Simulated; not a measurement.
## BaO (P6_3/mmc): phonon inputs changed

Aim: a phonon run on BaO (P6_3/mmc) at the usual settings, then tests of other inputs against it.

Method: DFT LDA, scalar-relativistic, plane waves, PAW.

**1. Starting point**

Symmetry: P6_3/mmc, No. 194, hexagonal system. Conventional cell: a = 3.703 Å, b = 3.703 Å, c = 6.472 Å, α = 90.00°, β = 90.00°, γ = 120.00°. Nearest to Ba lie 6 O at 2.68 Å. O has 6 Ba at 2.68 Å nearest. Farther neighbours and most contacts between anions are not listed.

**2. Modes at Γ**

The cell comes from relaxations at this level that are not shown. The zone centre is the only wavevector solved here; it holds the modes that light can see, as far as symmetry allows. The response to a homogeneous field gives the Born charges and the dielectric tensor, and its change with displacement the Raman tensors.

input.yaml

```yaml
crystal:
  lattice:
    - [3.7032111473, 0.0, 0.0]
    - [-1.8516055737, 3.2070749292, 0.0]
    - [0.0, 0.0, 6.4720917756]
  atoms:
    - { symbol: Ba, position: [0.3333333333, 0.6666666667, 0.25] }
    - { symbol: Ba, position: [0.6666666667, 0.3333333333, 0.75] }
    - { symbol: O, position: [0.0, 0.0, 0.5] }
    - { symbol: O, position: [0.0, 0.0, 0.0] }
kpoints:
  mp_grid: { grid: [9, 9, 4] }
hamiltonian:
  xc: lda
scf:
  occupations: { method: fixed }
output:
  eigenvalues: true
phonons:
  method: dfpt
  dielectric: true
  rigid_motions: translations
  raman: true
```

On the command line:

```bash
dft run input.yaml --threads 4 --pin off --max-ram 7168MiB --backend cpu --events-out ev --progress --plain --runs-dir out
```

Numbers of over 12 decimals in the logs are rounded to 6 here.

The log of the run:

```text
Engine: dft, aarch64-unknown-linux-gnu
Pseudopotentials: kind: paw
Pseudopotential: Ba, paw, valence charge 10, recommended cutoff 420 eV (normal), Ba.paw
Pseudopotential: O, paw, valence charge 6, recommended cutoff 420 eV (normal), O.paw
Functional definition: SPW92
  exchange = slater_x
  correlation = pw_c
Crystal: 4 atoms, lattice volume = 76.866 Å³
Basis set: ecut = 420 eV, 1521 PW (Γ), exchange–correlation on 50×50×96 points (8 copies of the dense FFT grid, shifted against one another)
Bands: 20, of which v1, the nominal top of the filled ones, is band 16 counted from 1 (15 counted from 0)
Symmetry: 24 space group operations
k-points: 95 of 324 (irreducible under 2 space group operations, time reversal used)
Non-local potential: Ba, projectors of the file, l = 0: 3, l = 1: 2, l = 2: 2, l = 3: 2
Non-local potential: O, projectors of the file, l = 0: 2, l = 1: 2, l = 2: 1
PAW form: soft (Blöchl's): semilocal exchange-correlation on the pseudo side does not see the compensation charge
PAW frozen core: Ba, regenerated for the run's functional, and the local potential with it (the file was generated under x = pbe(κ = 0.804, μ = 0.219515), c = pbe(β = 0.066725))
PAW frozen core: O, regenerated for the run's functional, and the local potential with it (the file was generated under x = pbe(κ = 0.804, μ = 0.219515), c = pbe(β = 0.066725))
PAW one-centre angular grid: Ba, 194 points (default); XC on 64 Gauss nodes
PAW one-centre angular grid: O, 110 points (default); XC on 64 Gauss nodes
Initial density: superposition of atomic densities (neutral atoms: chi_scale 0, normalization atom), corrected by the library's trained network
Initial wavefunctions: pseudopotential atomic-orbital guess
Functional: x = slater, c = lda
SCF iter   1: F=—  HF=-12675.266235 eV  |F-HF|=—  |Δ(HF+E_count)|=         —  Δρ=1.27e-2  dr2=1.23e-1  ethr=1.77e-3  ⟨swp⟩=4.0  Hψ=9090  notcnv=0  defer=144
preconditioner: auto → Resta (q_TF=auto, 2.358 Å⁻¹)  ε∞=4.5  [insulator: Δε(μ)=2.222 eV  Ē_g=11.920 eV  n_scr=22 (ndim 8)  ℏωp=22.4 eV  f_vac=0.000  ε∞_Penn≈4.5]
SCF iter   2: F=—  HF=-12675.243971 eV  |F-HF|=—  |Δ(HF+E_count)|=   2.23e-2  Δρ=6.25e-3  dr2=1.71e-2  ethr=3.83e-4  ⟨swp⟩=2.2  Hψ=3638  notcnv=0  defer=186
SCF iter   3: F=—  HF=-12675.240064 eV  |F-HF|=—  |Δ(HF+E_count)|=   3.91e-3  Δρ=1.92e-3  dr2=1.64e-3  ethr=5.36e-5  ⟨swp⟩=2.1  Hψ=2989  notcnv=0  defer=186
SCF iter   4: F=—  HF=-12675.239627 eV  |F-HF|=—  |Δ(HF+E_count)|=   4.37e-4  Δρ=2.35e-4  dr2=4.15e-5  ethr=5.14e-6  ⟨swp⟩=2.5  Hψ=2721  notcnv=0  defer=190
SCF iter   5: F=—  HF=-12675.239624 eV  |F-HF|=—  |Δ(HF+E_count)|=   2.74e-6  Δρ=4.04e-5  dr2=1.30e-6  ethr=1.30e-7  ⟨swp⟩=2.3  Hψ=3400  notcnv=0  defer=17
SCF iter   6: F=—  HF=-12675.239625 eV  |F-HF|=—  |Δ(HF+E_count)|=   9.36e-7  Δρ=6.05e-6  dr2=2.60e-8  ethr=4.07e-9  ⟨swp⟩=2.1  Hψ=3184  notcnv=0
SCF iter   7: F=—  HF=-12675.239625 eV  |F-HF|=—  |Δ(HF+E_count)|=   8.51e-9  Δρ=1.23e-6  dr2=9.45e-10  ethr=8.14e-11  ⟨swp⟩=2.1  Hψ=2817  notcnv=0
SCF iter   8: F=-12675.239625 eV  HF=-12675.239625 eV  |F-HF|=5.46e-12  |Δ(HF+E_count)|=  4.73e-11  Δρ=1.01e-7  dr2=7.13e-12  ethr=1.00e-12  ⟨swp⟩=8.7  Hψ=12964  notcnv=0
SCF 1 converged in 8 iterations: F = -12675.239625 eV  dr2 = 7.13e-12
  greatest PAW one-centre occupation: 0.956 electrons in one spin orbital (limit 2), on the Ba atom at site 1 (counted from 0), in its partial waves of l = 0
NSCF: frozen V_eff on 4 k-points
DFPT response loops at Γ: preconditioner auto → Resta (q_TF=auto, 2.358 Å⁻¹)  ε∞=5.0 (no band partly filled); β = 1.00, the filter's whole step (`scf.mixing.beta` (0.50) is not read by the response loops at its default; to damp them type it under 1.00, their step now; it binds the ground state too); Broyden in place of MSR1
── the response to a field inside a basis, on 12×12×6 k-points: an SCF that follows is theirs, and a resumed run solves both again ──
Bands: 17, of which v1, the nominal top of the filled ones, is band 16 counted from 1 (15 counted from 0)
k-points: 126 of 864 (irreducible under 8 space group operations)
Initial density: handed on by an earlier stage of this run
Initial wavefunctions: pseudopotential atomic-orbital guess (no wavefunctions were taken with the density)
Eigensolver: Dense (126 Hₖ)
SCF iter   1: F=—  HF=-12675.242952 eV  |F-HF|=—  |Δ(HF+E_count)|=         —  Δρ=5.24e-4  dr2=3.90e-5  ethr=1.00e-1
preconditioner: auto → Resta (q_TF=auto, 2.358 Å⁻¹)  ε∞=5.5  [insulator: Δε(μ)=2.471 eV  Ē_g=10.519 eV  n_scr=22 (ndim 8)  ℏωp=22.4 eV  f_vac=0.000  ε∞_Penn≈5.5]
SCF iter   2: F=—  HF=-12675.242941 eV  |F-HF|=—  |Δ(HF+E_count)|=   1.10e-5  Δρ=2.39e-4  dr2=1.91e-5  ethr=1.22e-7
SCF iter   3: F=—  HF=-12675.242938 eV  |F-HF|=—  |Δ(HF+E_count)|=   3.07e-6  Δρ=1.24e-4  dr2=2.13e-6  ethr=5.98e-8
SCF iter   4: F=—  HF=-12675.242938 eV  |F-HF|=—  |Δ(HF+E_count)|=   6.69e-7  Δρ=3.07e-6  dr2=3.86e-9  ethr=6.67e-9
SCF iter   5: F=—  HF=-12675.242938 eV  |F-HF|=—  |Δ(HF+E_count)|=  7.66e-10  Δρ=5.22e-7  dr2=1.32e-10  ethr=1.20e-11
SCF iter   6: F=-12675.242938 eV  HF=-12675.242938 eV  |F-HF|=5.46e-12  |Δ(HF+E_count)|=  6.55e-11  Δρ=9.59e-8  dr2=8.21e-12  ethr=1.00e-12
SCF 1 converged in 6 iterations: F = -12675.242938 eV  dr2 = 8.21e-12
DFPT response loops at Γ: preconditioner auto → Resta (q_TF=auto, 2.358 Å⁻¹)  ε∞=4.9 (no band partly filled); β = 1.00, the filter's whole step (`scf.mixing.beta` (0.50) is not read by the response loops at its default; to damp them type it under 1.00, their step now; it binds the ground state too); Broyden in place of MSR1
DFPT response loops at Γ: mixed as the last ones told, above
SCF converged after 8 iterations
Free energy (F): -12675.239625 eV
Harris-Foulkes:  -12675.239625 eV  (|F-HF|=5.46e-12)
Internal energy: -12675.239625 eV  (E = F + TS)
E sigma→0 (E₀):  -12675.239625 eV
Fermi energy:    9.479613 eV
--- Per-component energies (eV) ---
  E_band       = 1.463698
  E_kinetic    = 691.672824
  E_local      = -1046.213784  (includes V_loc(G=0)·N_el)
  E_nonlocal   = 220.707355
  E_hartree    = 375.136967
  E_xc         = -483.914045
  E_vxc        = -464.871902  (∫ρ·V_xc dr)
  E_paw        = -10409.144823  (= ΣΔE_a)
  E_vpaw       = -150.109627  (= ΣTr[D̂ρ^β])
  E_aug_tail   = 0.004881  (compensation charges beyond the density's cutoff)
  E_ewald      = -2024.247875
  E_core_change = 0.758874  (= ΣΔE_core)
  E_smearing   = -0.000000  (= −TS)
  E_closure    = 0.000000  (closes the sum)
  Σ components = -12675.239625   (vs F -12675.239625, Δ=0.00e0)
--- Band table (eV; the first three rows and the last of 95) ---
  k-point 0: bands = [... 12 lower, 8.3474, 8.3813, 8.3813, 9.4056, 12.8570, 13.2437, 13.6133, 14.8208]
  k-point 1: bands = [... 12 lower, 8.3346, 8.3586, 8.3586, 8.9415, 13.2951, 13.3559, 13.9507, 15.0893]
  k-point 2: bands = [... 12 lower, 8.3289, 8.3289, 8.3289, 8.3289, 13.5423, 13.5423, 15.3282, 15.3282]
  k-point 94: bands = [... 12 lower, 8.4400, 8.4400, 9.1557, 9.1557, 13.3982, 13.3982, 15.1749, 15.1749]
--- Phonons (Γ-DFPT): 4 representative perturbations + reference, on 95 of 324 k-points (Σ response iterations 14) ---
  k mesh reduced under 2 symmetry operations, with k and −k counted as one. Each operation leaves every solved perturbation unchanged. A smaller set is not considered because the run solves the response to a homogeneous field
  ASR residual: 4.265e-5 → 0.000e0 eV/Å²; symmetrization residual: 3.404e-6 eV/Å²
  ASR residual per site (eV/Å²): 2.15e-5 2.15e-5 4.26e-5 4.26e-5
  Γ frequencies (cm⁻¹): 0.00 0.00 0.00 86.33 86.33 150.13 173.59 173.59 175.42 223.50 223.50 440.28
  ε∞ (high-frequency dielectric tensor):
        4.635978     0.000000     0.000000
        0.000000     4.635978     0.000000
        0.000000     0.000000     4.888371
  ε⁰ (static dielectric tensor: ions relaxed, cell fixed):
       15.576858     0.000000     0.000000
        0.000000    15.576858    -0.000000
        0.000000    -0.000000    40.152948
  ε⁰ − ε∞ (ionic part):
       10.940879    -0.000000     0.000000
       -0.000000    10.940879    -0.000000
        0.000000    -0.000000    35.264577
  softest optical mode at Γ: 86.33 cm⁻¹; the repairs (sum rule, projections) moved no ω² at Γ by more than (1.19 cm⁻¹)²
  Born effective charges Z* (e; rows j = field, columns β = displacement):
    site 0:
         2.47323    0.00000   -0.00000
         0.00000    2.47323    0.00000
         0.00000    0.00000    2.98269
    site 1:
         2.47323    0.00000   -0.00000
         0.00000    2.47323    0.00000
         0.00000    0.00000    2.98269
    site 2:
        -2.47323   -0.00000   -0.00000
        -0.00000   -2.47323   -0.00000
        -0.00000    0.00000   -2.98269
    site 3:
        -2.47323   -0.00000    0.00000
        -0.00000   -2.47323    0.00000
        -0.00000   -0.00000   -2.98269
  Z* charge neutrality: 1.504e-3 e pre-enforcement
  solved inside a basis spanned on kpoints, on 12×12×6 k-points: ε∞ is read to err by 1.4e-2, Z* by 1.1e-2 e (field_mesh: kpoints solves on kpoints); Z* is corrected for what the basis lacks
  Raman tensors (in the event stream and the table raman_tensors.tsv): an entry may err by 1.6e-3 Å², one of the second-order susceptibility by 3.7e-20 pm/V (basis, points and sum rule); their sum over the sites missed zero by 1.332e-15 Å² ahead of its enforcement
  optical modes at Γ without the LO–TO term, one row a degenerate level:
      ω (cm⁻¹)  modes    IR ((D/Å)²/amu)  static Raman (Å⁴/amu)  depolarisation
         86.33      2             0.0000                 8.1330           0.750
        150.13      1            28.6467                 0.0000               —
        173.59      2             0.0000                 0.0000               —
        175.42      1             0.0000                 0.0000               —
        223.50      2            39.3930                 0.0000               —
        440.28      1             0.0000                 0.0000               —
  optical modes at Γ + LO–TO along q̂ = [1.0000, 0.0000, 0.0000]:
      ω (cm⁻¹)  modes    IR ((D/Å)²/amu)  static Raman (Å⁴/amu)  depolarisation
         86.33      2             0.0000                 8.1330           0.750
        150.13      1            28.6467                 0.0000               —
        173.59      2             0.0000                 0.0000               —
        175.42      1             0.0000                 0.0000               —
        223.50      1            19.6965                 0.0000               —
        409.69      1            19.6965                 0.0000               —
        440.28      1             0.0000                 0.0000               —
  optical modes at Γ + LO–TO along q̂ = [0.0000, 1.0000, 0.0000]:
      ω (cm⁻¹)  modes    IR ((D/Å)²/amu)  static Raman (Å⁴/amu)  depolarisation
         86.33      2             0.0000                 8.1330           0.750
        150.13      1            28.6467                 0.0000               —
        173.59      2             0.0000                 0.0000               —
        175.42      1             0.0000                 0.0000               —
        223.50      1            19.6965                 0.0000               —
        409.69      1            19.6965                 0.0000               —
        440.28      1             0.0000                 0.0000               —
  optical modes at Γ + LO–TO along q̂ = [0.0000, 0.0000, 1.0000]:
      ω (cm⁻¹)  modes    IR ((D/Å)²/amu)  static Raman (Å⁴/amu)  depolarisation
         86.33      2             0.0000                 8.1330           0.750
        173.59      2             0.0000                 0.0000               —
        175.42      1             0.0000                 0.0000               —
        223.50      2            39.3930                 0.0000               —
        430.29      1            28.6467                 0.0000               —
        440.28      1             0.0000                 0.0000               —
```

The job ended after 9.3 min (4 threads of Arm Neoverse N1, shared host; peak memory 2 GiB).

Reading the cycles: dr2 is the Hartree energy of the density residual (eV), the measure of convergence; HF is the Harris–Foulkes estimate of the energy, which meets the free energy F at convergence.

This step gave:

```
gap on the k-mesh                                       : 2.413 eV
volume per atom                                         : 19.22 Å³
sum-rule residual before enforcement                    : 4.26e-5 eV/Å²
miss of the charge sum rule                             : 0.001504 e
estimated error of the dielectric tensor                : 0.01423
estimated error of the Born charges                     : 0.01130 e
point group                                             : 6/mmm
highest optical mode at the zone centre (no LO-TO term) : 440.3 cm⁻¹
lowest optical zone-centre mode                         : 86.33 cm⁻¹
mean high-frequency dielectric constant                 : 4.720
largest Born charge (third of the trace)                : 2.643 e
mean static dielectric constant                         : 23.77
top of the zone-centre spectrum with the field          : 440.3 cm⁻¹
```

Without the LO-TO term. Patterns of degenerate modes are one choice out of their space. Modes at Γ, with each element's share of the kinetic energy:

```tsv
mode	frequency (cm⁻¹)	symmetry	Ba %	O %
1	0.0	acoustic	90	10
2	0.0	acoustic	90	10
3	0.0	acoustic	90	10
4	86.3	E2g	100	0
5	86.3	E2g	100	0
6	150.1	A2u	10	90
7	173.6	E2u	0	100
8	173.6	E2u	0	100
9	175.4	B1g	100	0
10	223.5	E1u	10	90
11	223.5	E1u	10	90
12	440.3	B2u	0	100
```

Displacements in mode 5 (86.3 cm⁻¹), the largest set to 1:
```
Ba1  1.00  0.00  0.00
Ba2 -1.00  0.00  0.00
O3   0.00  0.00  0.00
O4   0.00  0.00  0.00
```

Displacements in mode 12 (440.3 cm⁻¹), the largest set to 1:
```
Ba1  0.00  0.00  0.00
Ba2  0.00  0.00  0.00
O3   0.00  0.00  1.00
O4   0.00  0.00 -1.00
```

Before it was imposed, the acoustic sum rule was missed by 4.3e-5 eV/Å² and the charge sum rule by 0.0015 e. Small misses are needed for a sound result but don't prove that mesh and cutoff are converged. The lowest optical mode is real, 86.3 cm⁻¹.

(Part 1 of 3 ends here.)

[Logs are printed without paths, hosts, clocks, repeated set-up lines and the standing remarks that a program may print on its own settings, such as how far it seeks lower states.]

[Hosts, paths, dates, database ids (printed as entryN), source tags and the programs' standing remarks are cut or masked in the printed files.]
